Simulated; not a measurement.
# Preparing Ga2O3 (R-3c) as a host crystal

Aim: the runs on the perfect crystal Ga2O3 (R-3c) that a defect calculation needs first.

Calculated with an electronic-structure code; plane-wave PAW DFT, PBE; relaxation of the host's cell and atoms; PAW set soft_1, in the first sound run; inputs show where later runs differ.

Report form: the programs' logs are mostly left out.

## (1) Starting point

It takes space group R-3c (No. 167, trigonal). The conventional cell has a = 4.997 Å, b = 4.997 Å, c = 13.451 Å, α = 90.00°, β = 90.00°, γ = 120.00°. Ga has 6 O at 1.93 to 2.08 Å nearest. Nearest to O lie 4 Ga at 1.93 to 2.08 Å. Farther neighbours and most contacts between anions are not listed.

## (2) Host cell relaxation

Cell and atoms are relaxed together, until forces and stress fall under their thresholds.

Input file cell/input.yaml:

```yaml
crystal:
  lattice:
    - [2.4986992, 1.4426247, 4.4835498]
    - [-2.4986992, 1.4426247, 4.4835498]
    - [0.0, -2.8852493, 4.4835498]
  atoms:
    - { symbol: Ga, position: [0.85558558, 0.85558558, 0.85558558] }
    - { symbol: Ga, position: [0.64441442, 0.64441442, 0.64441442] }
    - { symbol: Ga, position: [0.14441442, 0.14441442, 0.14441442] }
    - { symbol: Ga, position: [0.35558558, 0.35558558, 0.35558558] }
    - { symbol: O, position: [0.75, 0.44683282, 0.05316718] }
    - { symbol: O, position: [0.44683282, 0.05316718, 0.75] }
    - { symbol: O, position: [0.05316718, 0.75, 0.44683282] }
    - { symbol: O, position: [0.25, 0.55316718, 0.94683282] }
    - { symbol: O, position: [0.94683282, 0.25, 0.55316718] }
    - { symbol: O, position: [0.55316718, 0.94683282, 0.25] }
basis:
  ecutwfc: 420
  xc_grid: 2
hamiltonian:
  xc: pbe
  pseudopotentials: { kind: paw, paw: { folder: soft_1 } }
kpoints:
  mp_grid: { grid: [7, 7, 7] }
scf:
  occupations: { method: fixed }
  max_iter: 100
relax:
  f_tol: 0.005
  max_steps: 60
  cell: {}
output:
  forces: true
  stress: true
checkpoint:
  write: "../cell.run"
  compress: false
  write_wavefunctions: false
  write_every: 100000
```

Command:

```bash
$ dft run input.yaml --threads 4 --pin off --max-ram 7536MiB --backend cpu --events-out ev --progress --plain --runs-dir out
```

The job ended after 22 s (4 threads of Arm Neoverse V2, shared host; peak memory 0.56 GiB; 83 s of CPU time).

The steps of the relaxation:

```csv
step,energy less that of the first step (eV),largest force component (eV/Å),pressure (GPa),volume (Å³)
1,0.0000,0.0489,8.03,96.97
2,-0.0643,0.0362,3.27,99.01
3,-0.0757,0.0210,0.16,100.43
4,-0.0755,0.0097,-0.01,100.53
5,-0.0756,0.0070,-0.01,100.52
6,-0.0756,0.0002,0.00,100.51
7,-0.0885,0.0005,0.21,100.51
8,-0.0882,0.0002,0.01,100.61
9*,-0.0886,0.0001,0.01,100.61
```

Relaxation steps marked * repeat the geometry before them on a plane-wave basis chosen anew for their cell, so energy and pressure can jump there. The log counts 2 steps on a newly chosen plane-wave basis, not all of them marked here; energy and pressure can jump at such steps.

Forces are held to the 12 operations that the run works with; a distortion that breaks them can't arise in this run.

```csv
"conventional cell, symmetrised",before,after,change
a (Å),4.997,5.058,+1.2 %
b (Å),4.997,5.058,+1.2 %
c (Å),13.451,13.624,+1.3 %
volume (Å³/atom),9.70,10.06,+3.8 %
```

This step gave:

```
pressure : 0.007278 GPa
```

The relaxation ends with a largest force component of 1.5e-4 eV/Å and a pressure of 0.01 GPa.

## (3) Primitive cell on a dense mesh

A dense mesh gives the host's converged energy, against which the supercell's sampling is tested.

This step: plane-wave PAW DFT, PBE; single point of the host's primitive cell on a dense mesh; PAW set soft_1.

Input file dense/input.yaml:

```yaml
crystal:
  lattice:
    - [2.5289754452, 1.4601046709, 4.5413080056]
    - [-2.5289754452, 1.4601046709, 4.5413080056]
    - [0.0, -2.9202092912, 4.5413080219]
  atoms:
    - { symbol: Ga, position: [0.8558413517, 0.8558413517, 0.8558413517] }
    - { symbol: Ga, position: [0.6441586483, 0.6441586483, 0.6441586483] }
    - { symbol: Ga, position: [0.1441586483, 0.1441586483, 0.1441586483] }
    - { symbol: Ga, position: [0.3558413517, 0.3558413517, 0.3558413517] }
    - { symbol: O, position: [0.75, 0.4469003098, 0.0530996902] }
    - { symbol: O, position: [0.4469003098, 0.0530996902, 0.75] }
    - { symbol: O, position: [0.0530996902, 0.75, 0.4469003098] }
    - { symbol: O, position: [0.25, 0.5530996902, 0.9469003098] }
    - { symbol: O, position: [0.9469003098, 0.25, 0.5530996902] }
    - { symbol: O, position: [0.5530996902, 0.9469003098, 0.25] }
basis:
  ecutwfc: 420
  xc_grid: 2
hamiltonian:
  xc: pbe
  pseudopotentials: { kind: paw, paw: { folder: soft_1 } }
kpoints:
  mp_grid: { grid: [7, 7, 7] }
scf:
  occupations: { method: fermi_dirac, width: 0.01 }
  max_iter: 80
```

Run time: 3.1 s. Hardware: 4 threads; peak memory 0.53 GiB; 12 s of CPU time.

## (4) Self-consistent run

This step: plane-wave PAW DFT, PBE; single point of the defect-free supercell, a test of its k-points; PAW set soft_1.

System of this step: Ga2O3 (R-3c). The cell holds 80 atoms: 32 Ga and 48 O. Its edges and angles: a = 10.798 Å, b = 10.798 Å, c = 10.798 Å, α = 55.9°, β = 55.9°, γ = 55.9°.

Input file pristine.sampling/input.yaml:

```yaml
crystal:
  lattice:
    - [5.0579508904, 2.9202093419, 9.0826160113]
    - [-5.0579508904, 2.9202093419, 9.0826160113]
    - [0.0, -5.8404185825, 9.0826160438]
  atoms:
    - { symbol: Ga, position: [0.4279206758, 0.4279206758, 0.4279206758] }
    - { symbol: Ga, position: [0.3220793242, 0.3220793242, 0.3220793242] }
    - { symbol: Ga, position: [0.0720793242, 0.0720793242, 0.0720793242] }
    - { symbol: Ga, position: [0.1779206758, 0.1779206758, 0.1779206758] }
    - { symbol: O, position: [0.375, 0.2234501549, 0.0265498451] }
    - { symbol: O, position: [0.2234501549, 0.0265498451, 0.375] }
    - { symbol: O, position: [0.0265498451, 0.375, 0.2234501549] }
    - { symbol: O, position: [0.125, 0.2765498451, 0.4734501549] }
[... 68 atom lines left out ...]
    - { symbol: O, position: [0.5265498451, 0.875, 0.7234501549] }
    - { symbol: O, position: [0.625, 0.7765498451, 0.9734501549] }
    - { symbol: O, position: [0.9734501549, 0.625, 0.7765498451] }
    - { symbol: O, position: [0.7765498451, 0.9734501549, 0.625] }
basis:
  ecutwfc: 420
  xc_grid: 2
hamiltonian:
  xc: pbe
  pseudopotentials: { kind: paw, paw: { folder: soft_1 } }
kpoints:
  mp_grid: { grid: [1, 1, 1] }
scf:
  occupations: { method: fermi_dirac, width: 0.01 }
  max_iter: 80
```

It took 8.4 s on 4 threads; peak memory 1.3 GiB; 31 s of CPU time.

Numbers from this step:

```yaml
energy_over_dense_mesh: 0.01215 eV/atom
```

## (5) Defect free supercell relaxed from its symmetric sites

This cell, the one that will hold the defects, is built from the relaxed host. Its coarser k-points can move the atoms a little, so it is relaxed from the symmetric sites, as the reference for the test of stability.

This step: plane-wave PAW DFT, PBE; relaxation of the defect-free supercell from its symmetric sites; PAW set soft_1.

pristine.symmetric/input.yaml, as its differences from pristine.sampling/input.yaml of step 4:

```diff
@@ -97 +97,12 @@
   max_iter: 80
+output:
+  forces: true
+relax:
+  f_tol: 0.01
+  max_steps: 60
+  escape_saddle: false
+checkpoint:
+  write: "../pristine.symmetric.run"
+  compress: false
+  write_wavefunctions: false
+  write_every: 100000
```

Elapsed: 28 s, on 4 threads; peak memory 1.3 GiB.

Hardly anything moved in the relaxation; the energy changed by under 0.2 meV an atom.

## (6) Defect free supercell relaxed from displaced atoms

This step: plane-wave PAW DFT, PBE; relaxation of the defect-free supercell from random displacements, a test of the host's stability; PAW set soft_1.

pristine.rattled/input.yaml, as its differences from pristine.symmetric/input.yaml of step 5:

```diff
@@ -101,6 +101,6 @@
   f_tol: 0.01
-  max_steps: 60
-  escape_saddle: false
+  max_steps: 120
+  random_displacement: { amplitude: 0.08, seed: 3439 }
 checkpoint:
-  write: "../pristine.symmetric.run"
+  write: "../pristine.rattled.run"
   compress: false
```

Elapsed: 37 s, on 4 threads; peak memory 1.3 GiB; 2.3 min of CPU time.

Step by step:

```csv
step,energy less that of the first step (eV),largest force component (eV/Å)
1,0.0000,1.9675
2,-2.4459,1.2875
3,-3.5600,0.0327
4,-3.5600,0.0325
5,-3.5614,0.0009
```

The relaxation ends 45 meV an atom lower than the displaced start, with a largest force component of 9.3e-4 eV/Å.

## (7) Results

```yaml
primitive_cell_vectors_lengths: 5.399, 5.399, 5.399 Å
supercell_relaxed_in_its_symmetry_less_the_displaced_and_relaxed_one: 0.000 eV
energy_an_atom_at_the_zone_centre_alone_less_that_on_the_dense_mesh: 0.012 eV
```

What this shows: Step 2: The cell grew by 3.8 % in volume. Step 6: The energy fell by 3.561 eV from the randomly displaced start; the atoms end within 0.005 Å of the sites as typed, once the mean shift is taken out. The displaced cell ends within 0.01 eV of the symmetric one relaxed in its symmetry, so no lower structure shows in this supercell. All at zero temperature.

[Logs are printed without paths, hosts, clocks, repeated set-up lines and the standing remarks that a program may print on its own settings, such as how far it seeks lower states.]

[Hosts, paths, dates, database ids (printed as entryN), source tags and the programs' standing remarks are cut or masked in the printed files.]

[Runs of the host that timed out are not shown.]

[For some hosts the program warned that the k-mesh of the response run may be too coarse for force constants and the static dielectric constant; such warnings are not always shown.]
